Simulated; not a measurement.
# Charge state −1 of Ru_Al in AlH3 (R-3c), part 2 of 2

One charge state (−1) of a substitutional impurity in AlH3 (R-3c), run in a cell of 64 host atoms with 1 Al taken out and 1 Ru put in.

Plane-wave PAW DFT, PBEsol; relaxation and single points of a defect supercell at fixed charge in a uniform background.

So far: The structure; Relaxation, PBEsol.

**3. Levels and charges at this geometry**

Level of this step: plane-wave PAW DFT, PBEsol; single point of a charged defect supercell on the structure relaxed with PBEsol.

Defect states can disperse in a cell of this size, so the energy is taken again at a 2×2×2 shifted mesh, on the relaxed structure. This run also reports how far each state near the gap is spread.

The sampling is now a 2×2×2 shifted mesh.

qm1.point/input.yaml

```yaml
crystal:
  checkpoint: "../qm1.relax.run"
  host: checkpoint
total_charge: -1
basis:
  ecutwfc: 420
  xc_grid: 2
hamiltonian:
  xc: pbesol
kpoints:
  mp_grid: { grid: [2, 2, 2], shift: [0.5, 0.5, 0.5] }
scf:
  occupations: { method: fermi_dirac, width: 0.01 }
  max_iter: 100
output:
  forces: true
  eigenvalues: true
  charged_corrections:
    epsilon: [4.97, 4.97, 5.17]
    static_epsilon: [11.61, 11.61, 14.44]
    defect_position: [0.5, 0.5, 0.5]
  eigenstates: { localisation: true }
  populations: true
  band_densities: [{ bands: [v1, v1] }, { bands: [c1, c1] }]
  write_density: true
  write_potential: true
  volumetric_format: npy
  elf: true
checkpoint:
  read: "../qm1.relax.run"
  write: "../qm1.point.run"
  compress: false
  write_wavefunctions: false
  write_every: 100000
```

Command:

```
$ dft run input.yaml --threads 2 --pin off --max-ram 3768MiB --backend cpu --events-out ev --progress --plain --runs-dir out
```

Numbers of over 12 decimals in the logs are rounded to 6 here.

Log:

```text
[...]
crystal.checkpoint: the structure is that of <dir>, a `relax` run, at its step 6: its result, under pbesol at a charge of -1 e; 64 atoms read, 0 with a starting moment; crystal.structure_sha256 for this input is
[...]
Crystal: 64 atoms, lattice volume = 513.518 Å³
Basis set: ecut = 420 eV, 10017 PW (Γ), exchange–correlation on 128×128×128 points (8 copies of the dense FFT grid, shifted against one another)
Bands: 119, of which v1, the nominal top of the filled ones, is band 55 counted from 1 (54 counted from 0)
Symmetry: 1 space group operations
[...]
k-points: 4 of 8 (time reversal used)
[...]
Stability of the state it starts from, as read at its close in the unpolarized treatment: not read negative (Ritz values of 1 − χ₀K, real part plus size of imaginary part, from 1.1 to 1.3, by its mixing steps under no symmetry)
[...]
iter 1 solved again at ethr=9.87e-5 eV; its pass at ethr=3.10e-3 eV (dr2=1.09e-1 eV) is discarded
[...]
SCF iter   6: F=-14431.474216 eV  HF=-14431.474216 eV  |F-HF|=2.44e-10  |Δ(HF+E_count)|=   4.21e-8  Δρ=2.20e-6  dr2=1.31e-8  ethr=9.09e-11  ⟨swp⟩=13.8  Hψ=3323  notcnv=0
SCF 1 converged in 6 iterations: F = -14431.474216 eV  dr2 = 1.31e-8
[...]
SCF converged after 6 iterations
Free energy (F): -14431.474216 eV
[...]
Internal energy: -14431.474216 eV  (E = F + TS)
E sigma→0 (E₀):  -14431.474216 eV
Fermi energy:    3.982441 eV
[...]
--- Forces (eV/Å), atoms counted from 1 ---
  atom   1  Al     0.00019156     0.00132021    -0.07985055
  atom   2  Al     0.00111654    -0.00169711    -0.00012325
  [... 10 atoms left out ...]
  atom  13  H      0.08253164     0.13303043     0.04378311
  [... 3 atoms left out ...]
  atom  17  Al     0.09313698    -0.03989480     0.08952385
  [... 5 atoms left out ...]
  atom  23  H      0.07423288    -0.13290847     0.04633621
  [... 4 atoms left out ...]
  atom  28  H      0.15341505    -0.00489497    -0.04409840
  [... 4 atoms left out ...]
  atom  33  Al    -0.08381202    -0.05808372     0.09311707
  [... 4 atoms left out ...]
  atom  38  H     -0.15236131     0.00132718     0.04326860
  [... 4 atoms left out ...]
  atom  43  H     -0.07486706     0.13590430    -0.04311785
  [... 5 atoms left out ...]
  atom  49  Al     0.01037780    -0.09887173    -0.09101172
  [... 6 atoms left out ...]
  atom  56  H     -0.07720120    -0.13152582    -0.04587333
  [... 1 atom left out ...]
  atom  58  Ru    -0.00218391    -0.00042149    -0.00030881
  [... 6 atoms left out ...]
  max |Σ_I F_I| component: 6.04e-7 eV/Å
[...]
F Makov-Payne    = n/a  (the rows are of the electrons' constant alone; dft place-levels tells what screens the charge)
[...]
--- Band table (eV) ---
[...]
[... further k-points left out ...]
--- Löwdin populations: 64 sites ---
  site symbol       q [e]
     0     Al      2.3822
     1     Al      2.3838
  [... 10 atoms left out ...]
    12      H      1.1399
  [... 3 atoms left out ...]
    16     Al      2.3921
  [... 5 atoms left out ...]
    22      H      1.1399
  [... 4 atoms left out ...]
    27      H      1.1398
  [... 4 atoms left out ...]
    32     Al      2.3920
  [... 4 atoms left out ...]
    37      H      1.1399
  [... 4 atoms left out ...]
    42      H      1.1399
  [... 5 atoms left out ...]
    48     Al      2.3922
  [... 6 atoms left out ...]
    55      H      1.1398
  [... 1 atom left out ...]
    57     Ru     15.9515
  [... 6 atoms left out ...]
  spilling = 0.008042 (of n_electrons = 110.000000)
--- Band densities, each state counted as filled ---
  window                                       electrons  max residual (eV)  cut levels
  bands: [v1, v1]                               2.000000             1.7e-9           0
  bands: [c1, c1]                               2.000000             2.5e-4           0
```

Wall time 28 s (2 threads of Arm Neoverse V2, shared host); peak memory 1 GiB.

Reading the cycles: dr2 is the Hartree energy of the density residual (eV), the measure of convergence; HF is the Harris–Foulkes estimate of the energy, which meets the free energy F at convergence.

Under PBEsol at a 2×2×2 shifted mesh the largest force component on this structure is 0.15 eV/Å, so it isn't at rest in these settings.

States next to the filling edge at the first k-point, on the run's own zero (eigenstates.tsv). The participation number counts the atoms that a state is spread over, of 64; bands count from 0.

| spin | band | energy (eV) | occupation | participation | largest share on | share |
| --- | --- | --- | --- | --- | --- | --- |
| both | 49 | 1.521 | 2.00 | 43.0 | H15 | 0.05 |
| both | 50 | 1.700 | 2.00 | 26.6 | H47 | 0.08 |
| both | 51 | 1.700 | 2.00 | 26.6 | H16 | 0.09 |
| both | 52 | 2.753 | 2.00 | 3.6 | Ru58 | 0.52 |
| both | 53 | 2.753 | 2.00 | 3.6 | Ru58 | 0.52 |
| both | 54 | 2.915 | 2.00 | 2.7 | Ru58 | 0.60 |
| both | 55 | 5.037 | 0.00 | 45.5 | Al2 | 0.06 |
| both | 56 | 5.560 | 0.00 | 36.2 | Ru58 | 0.11 |
| both | 57 | 5.560 | 0.00 | 36.2 | Ru58 | 0.11 |
| both | 58 | 5.634 | 0.00 | 47.6 | Al1 | 0.05 |
| both | 59 | 5.975 | 0.00 | 28.7 | Ru58 | 0.14 |

Under PBEsol at the first k-point of a 2×2×2 shifted mesh, the highest filled state is spread over 3 of 64 atoms, and the lowest empty one, 2.12 eV above it, is spread over 45 of 64 atoms.

Löwdin populations of the atoms near the centre, and their excess over far atoms of the same element, which can also hold differences between inequivalent host sites (the log counts sites from 0):

```csv
atom,distance from the centre (Å),electrons,excess
Ru58,0.01,15.952,-
H38,1.69,1.140,-0.066
H43,1.69,1.140,-0.066
H56,1.70,1.140,-0.066
H13,1.70,1.140,-0.066
H23,1.70,1.140,-0.066
H28,1.71,1.140,-0.066
Al33,3.04,2.392,0.019
```

Smooth density of the highest filled band in the ac plane at fractional y = 0.500, through the centre, with atoms of H and Al and Ru within 0.45 Å of it.

Ten steps, logarithmic in the rise over the least value, from '0' (0.0 Å⁻³) to '9' (1.3 Å⁻³), each cell a mean:
```
00000000000000000000000000
00000000000000000000000000
00000000000000000000000000
00000000000000000000000000
00000000000000001000000000
00000000000000000000000000
00000000110000000000000000
00000000121012100000000000
00000000134234321000000000
00000000025646642100000000
00000000113669863200000000
00000000135789974210000000
00000000135898643110000000
00000000124687563000000000
00000000012354254200000000
00000000001122113210000000
00000000000011001110000000
00000000000000000000000000
00000000010000000000000000
00000000001000000000000000
00000000000000000000000000
00000000000000000000000000
00000000000000000000000000
00000000000000000000000000
```
Columns run along a (9.3 Å), rows up along c (9.3 Å). Atoms in or near the plane, at fractional coordinates: H at (0.13, 0.29), H at (0.10, 0.80), Al at (0.00, 0.00), H at (0.36, 0.21), Al at (0.00, 0.50), H at (0.38, 0.71), H at (0.62, 0.29), H at (0.64, 0.80), Al at (0.50, 0.00), H at (0.90, 0.20), Ru at (0.50, 0.50), H at (0.87, 0.71).

Smooth density of the lowest empty band in the ac plane at fractional y = 0.500, through the centre, with atoms of H and Al and Ru within 0.45 Å of it.

Ten steps, logarithmic in the rise over the least value, from '0' (0.000 Å⁻³) to '9' (0.056 Å⁻³), each cell a mean:
```
55664210124544466420002455
66665321102445566531000246
66765432210134566542111124
45665433321012455542111112
24544333332101244432112222
23332223444200123322223322
22221002355310012111234432
22221000235431001111234543
31122100135654201111245554
43111101125886531011235665
44310001234898753101134554
44431000135799874200013554
44553100025789954310001344
55654211012568972210111134
45654311111245764110112113
34554311110013454210012221
23443211111001355320002222
22343221222100145432112332
22222122344210123433333443
22221123455421012333345554
42111113456543101223356666
65200012466654320112346776
55420002456544542111235665
55642001245544454210024665
```
Columns run along a (9.3 Å), rows up along c (9.3 Å). Atoms in or near the plane, at fractional coordinates: H at (0.13, 0.29), H at (0.10, 0.80), Al at (0.00, 0.00), H at (0.36, 0.21), Al at (0.00, 0.50), H at (0.38, 0.71), H at (0.62, 0.29), H at (0.64, 0.80), Al at (0.50, 0.00), H at (0.90, 0.20), Ru at (0.50, 0.50), H at (0.87, 0.71).

Valence density in the ac plane at fractional y = 0.500, through the centre, with atoms of H and Al and Ru within 0.45 Å of it. It is the smooth field of the valence electrons, not physical close to the nuclei.

Ten steps, logarithmic in the rise over the least value, from '_' (0.1 e/Å³) to '@' (9.4 e/Å³), each cell a mean:
```
____........____..::::..______..::....______......__
..........________..................__________......
::::::....______________..::::::::..______________..
::----::..________________..------..______________..
::--==--..____....::..____..::====--..____..::..____
..::==--::____..::==--::____..--==--::__..::----::__
__..::::::..__..::==++--..____..::::..____::--==--..
..____....______..--====::..______....____..::----::
..____________....--======::..______________..::--::
....__________..::--++####++--..____________........
__......______..::--**%%@@%%##--::..______......____
____......______..::++%%@@@@@@**--::..____........__
____......______....--**@@@@@@##==::..______......__
..........__________..--**%%%%##==::..__________....
::::::....____________..--==++++==::..____________..
::----::..______________..::--==--::..______________
..--====::____....::..____..--====--..____......____
__::--==--..__..::----..____..--==--..____..----::..
____..::::..__..::====--..____..::::..____..--====::
..____......____..--==--::______......______::--==--
::..______________..::--::..________________..::----
::..______________....::::........__________......::
........________......______..::....______......____
____......______..::::..______::::....____........__
```
Columns run along a (9.3 Å), rows up along c (9.3 Å). Atoms in or near the plane, at fractional coordinates: H at (0.13, 0.29), H at (0.10, 0.80), Al at (0.00, 0.00), H at (0.36, 0.21), Al at (0.00, 0.50), H at (0.38, 0.71), H at (0.62, 0.29), H at (0.64, 0.80), Al at (0.50, 0.00), H at (0.90, 0.20), Ru at (0.50, 0.50), H at (0.87, 0.71).

**4. A variation**

The same structure is run with another model, to see what that does to the forces and levels; the change is named below.

qm1.try2/input.yaml

```yaml
crystal:
  lattice:
    - [4.34545329, 2.50884866, 7.8504545]
    - [-4.34545329, 2.50884866, 7.8504545]
    - [0.0, -5.01769722, 7.85045453]
  atoms:
    - { symbol: Al, position: [0.24853387, 0.25019304, 0.25126575] }
    - { symbol: Al, position: [-0.00134753, 0.00033598, 0.00141983] }
[... 6 atom lines left out ...]
    - { symbol: Al, position: [0.25539177, 0.26552942, 0.73837126] }
[... 3 atom lines left out ...]
    - { symbol: H, position: [0.47052438, 0.29149691, 0.62508739] }
[... 3 atom lines left out ...]
    - { symbol: Al, position: [0.26385501, 0.73728461, 0.25817929] }
[... 5 atom lines left out ...]
    - { symbol: H, position: [0.28965241, 0.62361424, 0.4735194] }
[... 4 atom lines left out ...]
    - { symbol: H, position: [0.37524154, 0.52832772, 0.71035553] }
[... 4 atom lines left out ...]
    - { symbol: Al, position: [0.7355869, 0.25703573, 0.26660971] }
[... 4 atom lines left out ...]
    - { symbol: H, position: [0.62220688, 0.47237879, 0.29244513] }
[... 2 atom lines left out ...]
    - { symbol: Al, position: [0.73343001, 0.26343338, 0.74471228] }
[... 1 atom line left out ...]
    - { symbol: H, position: [0.70757799, 0.37664998, 0.52946926] }
[... 5 atom lines left out ...]
    - { symbol: Al, position: [0.74186892, 0.73514353, 0.26456865] }
[... 6 atom lines left out ...]
    - { symbol: H, position: [0.52650758, 0.70940747, 0.37807555] }
[... 1 atom line left out ...]
    - { symbol: Ru, position: [0.49865269, 0.50037216, 0.50141665] }
[... 5 atom lines left out ...]
    - { symbol: H, position: [0.54255502, 0.70850445, 0.87433113] }
  host:
    repeats: [2, 2, 2]
    atoms:
      - { symbol: Al, position: [0.5, 0.5, 0.5] }
      - { symbol: Al, position: [0.0, 0.0, 0.0] }
      # ... 6 more atoms of the perfect host
total_charge: -1
basis:
  ecutwfc: 420
  xc_grid: 2
hamiltonian:
  xc: pbesol
  hubbard: { sites: [{ species: Ru, l: d, u_eff: 3.0 }], double_counting: fll }
kpoints:
  mp_grid: { grid: [1, 1, 1] }
scf:
  occupations: { method: fixed }
  max_iter: 100
output:
  forces: true
  eigenvalues: true
  charged_corrections:
    epsilon: [4.97, 4.97, 5.17]
    static_epsilon: [11.61, 11.61, 14.44]
    defect_position: [0.5, 0.5, 0.5]
```

Log:

```text
[...]
Al: projections on atomic orbitals take those of the free atom [Ne] 3s2 3p1, of charge +0.00 (hamiltonian.pseudopotentials.projection_atoms); the dataset's partial waves leave at most 3.3e-8 of an orbital's norm unspanned inside its sphere
H: projections on atomic orbitals take those of the free atom 1s1, of charge +0.00 (hamiltonian.pseudopotentials.projection_atoms); the dataset's partial waves leave at most 1.2e-11 of an orbital's norm unspanned inside its sphere
Ru: projections on atomic orbitals take those of the free atom [Ar 3d10] 4s2 4p6 4d7 5s1, of charge +0.00 (hamiltonian.pseudopotentials.projection_atoms); the dataset's partial waves leave at most 8.1e-6 of an orbital's norm unspanned inside its sphere
[...]
Crystal: 64 atoms, lattice volume = 513.518 Å³
Basis set: ecut = 420 eV, 10017 PW (Γ), exchange–correlation on 128×128×128 points (8 copies of the dense FFT grid, shifted against one another)
Bands: 119, of which v1, the nominal top of the filled ones, is band 55 counted from 1 (54 counted from 0)
Symmetry: 1 space group operations
[...]
k-points: 1
[...]
SCF iter   1: F=—  HF=-14446.414955 eV  |F-HF|=—  |Δ(HF+E_count)|=         —  Δρ=1.26e-1  dr2=1.47e2  ethr=3.10e-3  ⟨swp⟩=5.0  Hψ=409  notcnv=0  defer=60
[...]
SCF iter  11: F=-14428.060986 eV  HF=-14428.060986 eV  |F-HF|=1.88e-8  |Δ(HF+E_count)|=   1.89e-8  Δρ=1.86e-6  dr2=2.53e-8  ethr=9.09e-11  ⟨swp⟩=21.0  Hψ=1187  notcnv=0
SCF 1 converged in 11 iterations: F = -14428.060986 eV  dr2 = 2.53e-8
[...]
SCF converged after 11 iterations
Free energy (F): -14428.060986 eV
[...]
Internal energy: -14428.060986 eV  (E = F + TS)
E sigma→0 (E₀):  -14428.060986 eV
Fermi energy:    2.124203 eV
[...]
--- Forces (eV/Å), atoms counted from 1 ---
  atom   1  Al     0.00025493     0.00127176     0.00186451
  atom   2  Al     0.00110196    -0.00186284    -0.00009643
  [... 10 atoms left out ...]
  atom  13  H     -0.06100345    -0.06103978    -0.11091746
  [... 3 atoms left out ...]
  atom  17  Al    -0.01215013    -0.05831175     0.00722855
  [... 5 atoms left out ...]
  atom  23  H     -0.02300599     0.08940036    -0.10690757
  [... 4 atoms left out ...]
  atom  28  H     -0.08730880     0.02226648     0.10995114
  [... 4 atoms left out ...]
  atom  33  Al    -0.04687212     0.04232576     0.01104277
  [... 4 atoms left out ...]
  atom  38  H      0.08782661    -0.02591441    -0.11110123
  [... 4 atoms left out ...]
  atom  43  H      0.02124562    -0.08540656     0.11195828
  [... 5 atoms left out ...]
  atom  49  Al    -0.05813580    -0.01650920    -0.00865410
  [... 6 atoms left out ...]
  atom  56  H      0.06677093     0.06366856     0.10792767
  [... 1 atom left out ...]
  atom  58  Ru    -0.00124228    -0.00218621    -0.00089107
  [... 6 atoms left out ...]
  max |Σ_I F_I| component: 8.51e-6 eV/Å
[...]
--- Band table (eV) ---
[...]
Occupation matrices written to <dir>
```

It took 5.9 s on 2 threads; peak memory 0.57 GiB; 11 s of CPU time.

The change under test: hamiltonian.hubbard. Keys that steer the run, such as step limits, occupations and the start, can differ too, as the input shows.

With another functional, other potentials or another cell content the total energies don't compare. The largest force component is 0.112 eV/Å, against 0.009 at the end of the first run.

**5. Results**

* charge: −1
* total moment: none, the run has no spin polarisation
* energy gained in the first finished relaxation of this state as set up: 1.98 eV, from the randomly displaced start
* largest displacement from the ideal sites: 0.18 Å
* neighbours of Ru58: H 1.70, H 1.70, H 1.70, H 1.70, H 1.70, H 1.70 Å
* move of Ru58 off its site: 0.00 Å
* highest filled state at the first k-point: spread over 3 of 64 atoms
* lowest empty state at the first k-point: 2.12 eV above it, spread over 45 of 64 atoms

What this shows: At charge −1 the cell relaxes by 1.98 eV from its start (a figure that depends in part on that start) in its first finished relaxation; after the last one (PBEsol) atoms stand up to 0.18 Å from the ideal sites; at the first k-point the highest filled state is spread over 3 of 64 atoms and the lowest empty one lies 2.12 eV above it. The energy fell by 1.985 eV from the randomly displaced start; against the sites as typed, H27 ends farthest off, by 0.18 Å, once the mean shift is taken out. What this leaves open: the images are only 8.7 Å apart; PBEsol makes the gap too small and tends to spread out bound carriers; spin–orbit coupling, which can matter with heavy atoms, is left out; force components of up to 0.15 eV/Å remain in a run at the final settings.

[Logs are printed without paths, hosts, clocks, repeated set-up lines and the standing remarks that a program may print on its own settings, such as how far it seeks lower states.]

[Hosts, paths, dates, database ids (printed as entryN), source tags and the programs' standing remarks are cut or masked in the printed files.]

[A defect's name tells the site on which it was built; relaxed atoms can leave that site.]

[For some hosts the program warned that the k-mesh of the response run may be too coarse for force constants and the static dielectric constant; such warnings are not shown here.]
